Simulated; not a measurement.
# CuSbS2 (Chalcostibite): converging the G0W0 gap, part 2 of 2

How do accuracy and time trade against each other in G0W0 on CuSbS2 (Chalcostibite)?

G0W0 on LDA, plane waves, PAW; PAW set soft_1. Known limits of the many-body steps: not at the basis limit; d shell near the gap, gap tends to lie low; no spin-orbit coupling; coarse k mesh.

So far. Step 4 (988 empty bands, screening to 120 eV): Against the run with 2×4×2 mesh, 459 empty bands, screening to 72 eV, PAW set soft_1 files, the gap moves by −0.15 eV.

In doubt: one-shot GW on d or f shells is unsure (steps 2, 3, 4, 5, 6), so the values of those runs are not to be relied on.

### 5. Changing the frequency model: 2×4×2 mesh, 988 empty bands, screening to 120 eV, plasmon pole, PAW set soft_1 files

A plasmon pole stands in for the full frequency dependence of the screening; this run shows what that costs in accuracy.

The input, input.yaml:

```yaml
crystal:
  lattice:
    - [6.016, 0.0, 0.0]
    - [0.0, 3.7968, 0.0]
    - [0.0, 0.0, 14.499]
  atoms:
    - { symbol: Cu, position: [0.7463, 0.75, 0.1721] }
    - { symbol: Cu, position: [0.7537, 0.25, 0.6721] }
    - { symbol: Cu, position: [0.2463, 0.75, 0.3279] }
    - { symbol: Cu, position: [0.2537, 0.25, 0.8279] }
    - { symbol: Sb, position: [0.2245, 0.25, 0.0636] }
    - { symbol: Sb, position: [0.2755, 0.75, 0.5636] }
    - { symbol: Sb, position: [0.7245, 0.25, 0.4364] }
    - { symbol: Sb, position: [0.7755, 0.75, 0.9364] }
    - { symbol: S, position: [0.624, 0.25, 0.096] }
    - { symbol: S, position: [0.876, 0.75, 0.596] }
    - { symbol: S, position: [0.124, 0.25, 0.404] }
    - { symbol: S, position: [0.376, 0.75, 0.904] }
    - { symbol: S, position: [0.131, 0.75, 0.1787] }
    - { symbol: S, position: [0.369, 0.25, 0.6787] }
    - { symbol: S, position: [0.631, 0.75, 0.3213] }
    - { symbol: S, position: [0.869, 0.25, 0.8213] }
kpoints:
  mp_grid: { grid: [2, 4, 2] }
hamiltonian:
  xc: lda
  pseudopotentials: { kind: paw, paw: { folder: soft_1 }, xc_functional: pbe }
scf:
  occupations: { method: fixed }
gw:
  n_empty_bands: 988
  ecut_chi: 120.0
  qp_bands: [v4, c4]
  qp_kpoints: band_edges
  screening: { model: godby_needs }
```

On the command line:

```sh
> dft run input.yaml --threads 3 --pin off --max-ram 92160MiB --backend cuda --events-out ev --progress --plain --runs-dir out --devices 1 --max-vram 13GiB
```

Numbers of over 12 decimals in the logs are rounded to 6 here.

What it wrote:

```text
GPUs: using 1 of 1 available (devices: 1).
[...]
GPU FFT provider: cuFFT
GPU libraries: cuBLAS 13.8.2, cuFFT 12.4.0, cuSOLVER 12.3.4
Crystal: 16 atoms, lattice volume = 331.180 Å³
Basis set: ecut = 420 eV, 6481 PW (Γ)
Bands: 111, of which v1, the nominal top of the filled ones, is band 92 counted from 1 (91 counted from 0)
Symmetry: 8 space group operations
[...]
k-points: 12 of 16
[...]
0    96     10.2197   -10.0709    -3.8702   -14.3171  0.7868    10.5976    10.5957  root
[...]
11    93      9.4138   -11.8341    -3.1875   -15.3673  0.7871     9.7601     9.7595  root
    11    94      9.4138   -11.8341    -3.1875   -15.3673  0.7871     9.7601     9.7595  root
    11    95      9.4138   -11.8341    -3.1875   -15.3673  0.7871     9.7601     9.7595  root
    11    96      9.4138   -11.8341    -3.1875   -15.3673  0.7871     9.7601     9.7595  root
[key lines of the parts left out:]
SCF converged after 11 iterations
Free energy (F): -58527.074590 eV
Fermi energy:    8.604307 eV
```

The job ended after 2.9 min (1 × NVIDIA H100 80GB HBM3 (shared by 6 runs) with 3 threads of AMD EPYC 7R13 (Zen 3), shared host; peak memory 5.5 GiB).

Numbers from this step:

| Item | Value |
| --- | --- |
| bands summed | 1080 |
| plasmon-pole fit frequency | 27.68 eV |
| RPA ε∞ on this mesh (eigenvalues) | 11.35, 14.47, 18.01 |
| plane waves in the screening matrix | 1021 |
| G0W0 gap on the mesh | 1.144 eV |
| k of the valence top | 0, 0, 0 |
| k of the conduction bottom | -0.5, -0.5, -0.5 |
| starting gap on the mesh | 0.8095 eV |
| least direct G0W0 gap on the computed points | 1.301 eV |

Against the run with 2×4×2 mesh, 988 empty bands, screening to 120 eV, PAW set soft_1 files, the gap moves by −0.05 eV.

### 6. Changing the files and raising the bands: 2×4×2 mesh, 1465 empty bands, screening to 156 eV, hard PAW files

Other atomic data (hard PAW) test the pseudisation: the cutoff goes from 420 to 700 eV and the valence electrons from 184 to 208, which opens shells that were frozen. Bands and screening cutoff change too, so the step is no clean test of the files.

This step: G0W0 on LDA, plane waves, PAW.

input.yaml: that of step 5 with these lines changed.

```diff
@@ -26,3 +26,3 @@
   xc: lda
-  pseudopotentials: { kind: paw, paw: { folder: soft_1 }, xc_functional: pbe }
+  pseudopotentials: { kind: paw, source: dft }
 scf:
@@ -30,6 +30,6 @@
 gw:
-  n_empty_bands: 988
-  ecut_chi: 120.0
+  n_empty_bands: 1465
+  ecut_chi: 156.0
   qp_bands: [v4, c4]
   qp_kpoints: band_edges
-  screening: { model: godby_needs }
+  screening: { model: contour_deformation }
```

What it wrote:

```text
GPUs: using 1 of 1 available (devices: 1).
[...]
GPU FFT provider: cuFFT
GPU libraries: cuBLAS 13.8.2, cuFFT 12.4.0, cuSOLVER 12.3.4
Crystal: 16 atoms, lattice volume = 331.180 Å³
Basis set: ecut = 700 eV, 13927 PW (Γ)
Bands: 125, of which v1, the nominal top of the filled ones, is band 104 counted from 1 (103 counted from 0)
Symmetry: 8 space group operations
[...]
k-points: 12 of 16
[...]
3   108     11.3101   -11.9831    -3.6727   -15.9331  0.7328    11.5892    11.5875  root *
[...]
11   105     10.0928   -11.8448    -3.2706   -15.3769  0.7524    10.3557    10.3543  root
    11   106     10.0928   -11.8448    -3.2706   -15.3769  0.7524    10.3557    10.3543  root
    11   107     10.0928   -11.8448    -3.2706   -15.3769  0.7524    10.3557    10.3543  root
    11   108     10.0928   -11.8448    -3.2706   -15.3769  0.7524    10.3557    10.3543  root
[key lines of the parts left out:]
SCF converged after 10 iterations
Free energy (F): -69621.989857 eV
Fermi energy:    9.283866 eV
```

Wall time 4.6 min (1 × NVIDIA H100 80GB HBM3 (shared by 6 runs) with 3 threads); peak memory 10 GiB; 8.2 min of CPU time.

This step gave:

* bands summed: 1569
* RPA ε∞ on this mesh (eigenvalues): 11.35, 14.45, 17.99
* plane waves in the screening matrix: 1439
* G0W0 gap on the mesh: 1.173 eV
* k of the valence top: 0, 0, 0
* k of the conduction bottom: -0.5, -0.5, -0.5
* starting gap on the mesh: 0.8090 eV
* least direct G0W0 gap on the computed points: 1.320 eV

Against the run with 2×4×2 mesh, 988 empty bands, screening to 120 eV, PAW set soft_1 files, the gap moves by −0.019 eV.

### 7. Convergence and cost

Times are wall times on 1 × NVIDIA H100 80GB HBM3 (shared by 6 runs) with 3 threads of AMD EPYC 7R13 (Zen 3), shared host, good to a factor of about two.

```tsv
mesh	files	frequency	bands summed	cutoff (eV)	start (eV)	G0W0 (eV)	time	host memory (GiB)
2×4×2	PAW set soft_1	contour deformation	254	36	0.809	1.710	23 s	1.6
2×4×2	PAW set soft_1	contour deformation	551	72	0.809	1.338	43 s	2.5
2×4×2	PAW set soft_1	contour deformation	1080	120	0.809	1.192	93 s	4.7
2×4×2	PAW set soft_1	plasmon pole	1080	120	0.809	1.144	2.9 min	5.5
2×4×2	hard PAW	contour deformation	1569	156	0.809	1.173	4.6 min	10
```

The parts of the quasiparticle energy at the two band edges (eV; QP = start + Σx + Σc − Vxc):

```tsv
run	edge	start	Σx	Σc	Vxc	Z	QP
254 bands	valence top	8.57	-28.93	3.79	-25.04	0.71	8.47
254 bands	conduction bottom	9.41	-11.83	-2.76	-15.37	0.76	10.18
551 bands	valence top	8.60	-31.39	4.47	-26.90	0.70	8.58
551 bands	conduction bottom	9.41	-11.83	-3.02	-15.37	0.76	9.92
1080 bands	valence top	8.60	-31.39	4.44	-26.90	0.69	8.55
1080 bands	conduction bottom	9.41	-11.83	-3.20	-15.37	0.75	9.74
```

 Where G0W0 reorders the edges (254 bands), the two states listed lie further apart at the start than the starting gap.

### 8. Summary of results

| Property | Result |
| --- | --- |
| 254 bands, 36 eV | 1.710 eV |
| 551 bands, 72 eV | 1.338 eV |
| 1080 bands, 120 eV | 1.192 eV |
| estimated limit in bands and cutoff | 1.04 eV |
| mesh and start | 2×4×2, LDA |

A line in one over the bands through the two highest rungs gives 1.04 eV, −0.15 eV from the top rung; the pair below can't check it, so it is rough. The rungs stand 0.67 eV (254 bands), 0.30 eV (551 bands) and 0.15 eV (1080 bands) from it. From 254 to 1080 bands the gap moves by −0.52 eV while the time grows 4.0-fold. The plasmon-pole model gives −0.05 eV against contour deformation, 13 % of the correction, and saved no time in this program. With hard PAW files and 1569 bands the gap is 1.17 eV; the line for the PAW set soft_1 files gives 1.14 eV at that count, a difference of +0.03 eV that holds the line's own error too. The 2×4×2 mesh misses a band edge: over a band path and its finer mesh (run apart) the LDA gap is 0.78 eV, so the G0W0 gap over the zone may lie about 0.03 eV below its value on the mesh. The 2×4×2 mesh is coarse for this cell (its supercell is 12 Å along the shortest edge). The RPA ε∞ on it, from the LDA start, is 11.35, 14.47 and 18.01; such meshes misread the long-range screening, most where the gap is narrow. A d shell, filled or nearly so, lies near the gap. One-shot GW converges very slowly in bands there, not always from below, and on a semilocal start the gap tends to come out low; starts rich in exact exchange can overshoot instead. The many-body steps are scalar-relativistic: spin-orbit coupling is not in them.

[Paths, hosts, dates, memory and timing lines, banners, echoed tables and standing remarks are left out of the program output.]

[Logs are printed without paths, hosts, clocks, repeated set-up lines and the standing remarks that a program may print on its own settings, such as how far it seeks lower states.]

[Runs of the session that timed out or met a known fault of the program may be left out.]

[Cells called generated may have been cut or substituted from an entry of the Crystallography Open Database or the Materials Project.]

[Hosts, paths, dates, database ids (printed as entryN), source tags and the programs' standing remarks are cut or masked in the printed files.]
